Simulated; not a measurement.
# Attempt frequency, zero-point shift and tunnelling factor for the neutral sulphur-vacancy hop in SrAl₂S₄

A neutral sulphur vacancy in orthorhombic SrAl₂S₄ moves when a neighbouring S atom jumps into it. I use the structure with space group Cccm; the compound is also described in Fddd, with a larger cell, and I have not tested whether my numbers carry over to it. To judge whether such vacancies can migrate, I need a prefactor as well as a barrier for each kind of hop open to them. Here I treat one hop, between one pair of neighbouring sulphur sites. I want to know what the three vibrations of the jumping atom give for the attempt frequency, and whether quantum corrections matter at room temperature. The unstable vibration at the saddle also allows a check, because the energy profile along the hop should have a similar curvature at its top.

## From partition functions to a prefactor

I start from transition-state theory, which assumes thermal equilibrium up to the saddle and no recrossing:

$$\Gamma=\frac{k_BT}{h}\,\frac{Z^\ddagger}{Z}\,e^{-E_b/k_BT}.$$

$Z$ contains three modes at the minimum. $Z^\ddagger$ contains only the two real modes at the saddle, since motion along the unstable one is already counted in $k_BT/h$. I take each real mode as harmonic and keep the host atoms still. A classical oscillator then has

$$Z_{\rm cl}=\frac1h\int dp\,e^{-p^2/2Mk_BT}\int dq\,e^{-M(2\pi\nu)^2q^2/2k_BT}
=\frac1h\sqrt{2\pi Mk_BT}\,\sqrt{\frac{k_BT}{2\pi M\nu^2}}=\frac{k_BT}{h\nu}.$$

With three such factors below and two above, every $k_BT/h$ cancels, leaving Vineyard's result:

$$\Gamma_{\rm cl}=\nu^*e^{-E_b/k_BT},\qquad \nu^*=\frac{\nu_1\nu_2\nu_3}{\nu'_1\nu'_2}.$$

For quantum oscillators the integral becomes a geometric sum:

$$Z_{\rm q}=\sum_{n=0}^{\infty}e^{-(n+1/2)h\nu/k_BT}=\frac{1}{2\sinh(h\nu/2k_BT)}.$$

With $\beta=hc/2k_BT$ and wavenumbers $\tilde\nu$, the quantum prefactor divided by the classical one is

$$f_q=\prod_{i=1}^{3}\frac{\sinh\beta\tilde\nu_i}{\beta\tilde\nu_i}\Big/\prod_{j=1}^{2}\frac{\sinh\beta\tilde\nu'_j}{\beta\tilde\nu'_j}.$$

At low temperature $2\sinh x\to e^x$. The rate then has the prefactor $k_BT/h$ and a barrier shifted by

$$\Delta E_{\rm ZP}=\frac{hc}{2}\left(\tilde\nu'_1+\tilde\nu'_2-\tilde\nu_1-\tilde\nu_2-\tilde\nu_3\right).$$

## Tunnelling through the top

I treat motion along the unstable mode as separable and the barrier as a parabola. At energy $\varepsilon$ relative to the top, its transmission is $1/(1+e^{-2\pi\varepsilon/h|\nu^\ddagger|})$. Let $u=h|\nu^\ddagger|/k_BT$ and $s=u/2\pi$. Averaging over thermal energies, with $y=e^{-2\pi\varepsilon/h|\nu^\ddagger|}$, gives

$$\int_{-\infty}^{\infty}\frac{d\varepsilon}{k_BT}\,\frac{e^{-\varepsilon/k_BT}}{1+e^{-2\pi\varepsilon/h|\nu^\ddagger|}}
=s\int_0^\infty\frac{y^{s-1}}{1+y}\,dy=\frac{\pi s}{\sin\pi s}=\frac{u/2}{\sin(u/2)}.$$

The classical average is one, so this is the correction factor. Its first terms are Wigner's $f_W=1+u^2/24$, which I trust while $u$ is below about two.

## Numbers for the jumping atom

| quantity | symbol | value | unit | origin |
| --- | --- | --- | --- | --- |
| mode 1 of the S atom at the minimum | $\tilde\nu_1$ | 186.2 | cm⁻¹ | computed [1] |
| mode 2 of the S atom at the minimum | $\tilde\nu_2$ | 263.5 | cm⁻¹ | computed [1] |
| mode 3 of the S atom at the minimum | $\tilde\nu_3$ | 319.0 | cm⁻¹ | computed [1] |
| size of the imaginary mode at the saddle | $∣\tilde\nu^\ddagger∣$ | 162.7 | cm⁻¹ | computed [1] |
| first real mode at the saddle | $\tilde\nu'_1$ | 254.8 | cm⁻¹ | computed [1] |
| second real mode at the saddle | $\tilde\nu'_2$ | 288.6 | cm⁻¹ | computed [1] |
| barrier (climbing image) | $E_b$ | 2.334 | eV | computed [2] |
| mass of S | $M$ | 32.06 | u | tabulated atomic mass |
| temperature | $T$ | 300 | K | chosen condition |
| path length from the image before the top | $h_1$ | 0.6116 | Å | computed [2] |
| energy drop to it | $\delta_1$ | 0.7331 | eV | computed [2] |
| path length to the image behind the top | $h_2$ | 0.6091 | Å | computed [2] |
| energy drop to it | $\delta_2$ | 0.7305 | eV | computed [2] |

[1] Computed: unnamed code, plane-wave PAW DFT, PBEsol; finite-difference force constants of the moving atom alone.

[2] Computed: unnamed code, plane-wave PAW DFT, PBEsol; nudged elastic band between two relaxed defect structures at fixed charge in a uniform background.

Constants: 0.029979 THz per cm⁻¹; 0.12398 meV per cm⁻¹; $hc/k_B$ = 1.4388 K per cm⁻¹; $k_B$ = 8.6173×10⁻⁵ eV/K; $c$ = 2.9979×10⁸ m/s; $e$ = 1.6022×10⁻¹⁹ C; $u$ = 1.6605×10⁻²⁷ kg.

The attempt frequency is

$$\nu^*=\frac{186.2\times263.5\times319.0}{254.8\times288.6}\times0.029979\ \mathrm{THz}=6.38\ \mathrm{THz}.$$

One wavenumber survives in the ratio, as a frequency requires. The classical rate at 300 K is

$$\Gamma_{\rm cl}=6.38\times10^{12}\,\exp\!\left[-\frac{2.334}{8.6173\times10^{-5}\times300}\right]\mathrm{s^{-1}}=3.94\times10^{-27}\ \mathrm{s^{-1}}.$$

In this model the vacancy practically never makes this hop at room temperature. An error of 0.1 eV in the barrier, quite possible for this functional and a small cell, would change the rate by a factor of about fifty without changing that verdict. The verdict does not cover the vacancy's other routes. The crystal has other pairs of neighbouring sulphur sites, and a hop between one of those could have a lower barrier. Calling the vacancy immobile would require barriers for those hops as well.

The zero-point shift is

$$\Delta E_{\rm ZP}=\tfrac12(254.8+288.6-186.2-263.5-319.0)\times0.12398\ \mathrm{meV}=-14.0\ \mathrm{meV}.$$

It lowers the barrier because the minimum has one more real mode than the saddle. I must not simply add it to $E_b$ in the classical rate at 300 K, where these modes are only partly frozen. The full ratio handles this. With

$$\beta=\frac{1.4388}{2\times300}\ \mathrm{cm}=0.002398\ \mathrm{cm}$$

and $S(x)=\sinh x/x$, the saddle modes give $0.4864/0.4229=1.150$, and

$$f_q=\frac{S(0.002398\times186.2)\,S(0.002398\times263.5)\,S(0.002398\times319.0)}{1.150}=1.06.$$

For tunnelling,

$$u=2\times0.002398\times162.7=0.7803,\qquad f_W=1+\frac{0.7803^2}{24}=1.03.$$

This $u$ is safely inside Wigner's range.

## Curvature from the path

Near the top I write $E(s)=E_0+gs-\tfrac12\kappa s^2$, where $s$ is now path length. The neighbouring images at $-h_1$ and $+h_2$ give

$$\frac{\delta_1}{h_1}=g+\tfrac12\kappa h_1,\qquad \frac{\delta_2}{h_2}=-g+\tfrac12\kappa h_2.$$

Adding them removes the slope $g$:

$$\kappa=\frac{2(\delta_1/h_1+\delta_2/h_2)}{h_1+h_2}
=\frac{2(0.7331/0.6116+0.7305/0.6091)}{0.6116+0.6091}=3.93\ \mathrm{eV/Å^2}.$$

I assign the moving S atom's mass to this motion, so $|\nu^\ddagger|=(1/2\pi)\sqrt{\kappa/M}$. In SI units,

$$\frac{\kappa}{M}=\frac{3.93\times1.6022\times10^{-19}}{10^{-20}\times32.06\times1.6605\times10^{-27}}=1.183\times10^{27}\ \mathrm{s^{-2}},$$

$$|\tilde\nu^\ddagger_{\rm path}|=\frac{\sqrt{1.183\times10^{27}}}{2\pi\times2.9979\times10^{8}\times100}\ \mathrm{cm^{-1}}=183\ \mathrm{cm^{-1}}.$$

| quantity | model | reference value | unit | model less reference |
| --- | --- | --- | --- | --- |
| unstable mode: path curvature against the force constants of the moving atom at the saddle | 183 | 163 (a) | cm⁻¹ | +20.0 (+12.3 %) |

(a) Full calculation, as in [1].

The reference, labelled a full calculation in note (a), comes from force constants of the S atom alone, with every other atom held still. It uses the same density functional (PBEsol) as the path, so this tests the consistency of two calculations. The path value is 12.3 % higher. Frequency goes as the square root of curvature, so the path is about a quarter more sharply curved.

The sign has a clear reason. The force constants allow only the S atom to move, whereas the path lets its neighbours move too. The steepest downward curvature found among all displacements cannot be weaker than that found among displacements of one atom alone. For exact curvatures at the same saddle, the path value must therefore be equal or larger. The images of the elastic band show that the neighbours do move near the top, although the S atom covers most of the path length.

The wide image spacing works the other way. The neighbouring images already lie almost a third of the way down the barrier. The full path bends less sharply on its flanks than at its top, so three points understate the curvature at the top.

I count this as fair agreement. The unstable mode does not enter $\nu^*$, and using the path value would change $f_W$ by less than one per cent. The frozen host matters more for $\nu^*$ itself, which omits the change in the host's vibrational entropy. I would use 6.38 THz as an order of magnitude.

## Rule of thumb

For a sulphur hop with real modes near 200–300 cm⁻¹, I can take a classical attempt frequency of several THz at room temperature and ignore quantum corrections, which together come to about a tenth here. Since $\sinh x/x\approx1+x^2/6$, both corrections fall as $1/T^2$ on heating. The rule is drawn from a single hop and covers only the prefactor; the barrier has to be calculated for each hop separately. It fails well below room temperature, where the modes freeze and tunnelling grows, and wherever the host's vibrations change strongly during the hop.

Wall times in the study that this comes from, which may hold more runs than are used here (PBEsol, Sr8Al16S31, 55 atoms, k-mesh 1×1×1, cutoff 420 eV), all on 4 threads of Arm Neoverse N1, shared host:

| run | charge | runs | wall time |
| --- | --- | --- | --- |
| relaxation of atoms | +2 | 2 | 2.3 to 2.9 min each |
| relaxation of atoms | 0 | 2 | 86 to 96 s each |
| nudged elastic band | 0 | 1 | 19 min |
| phonons of some atoms | 0 | 2 | 2.2 to 2.4 min each |

[Starting structures of one or more of these runs were taken from the Materials Project.]
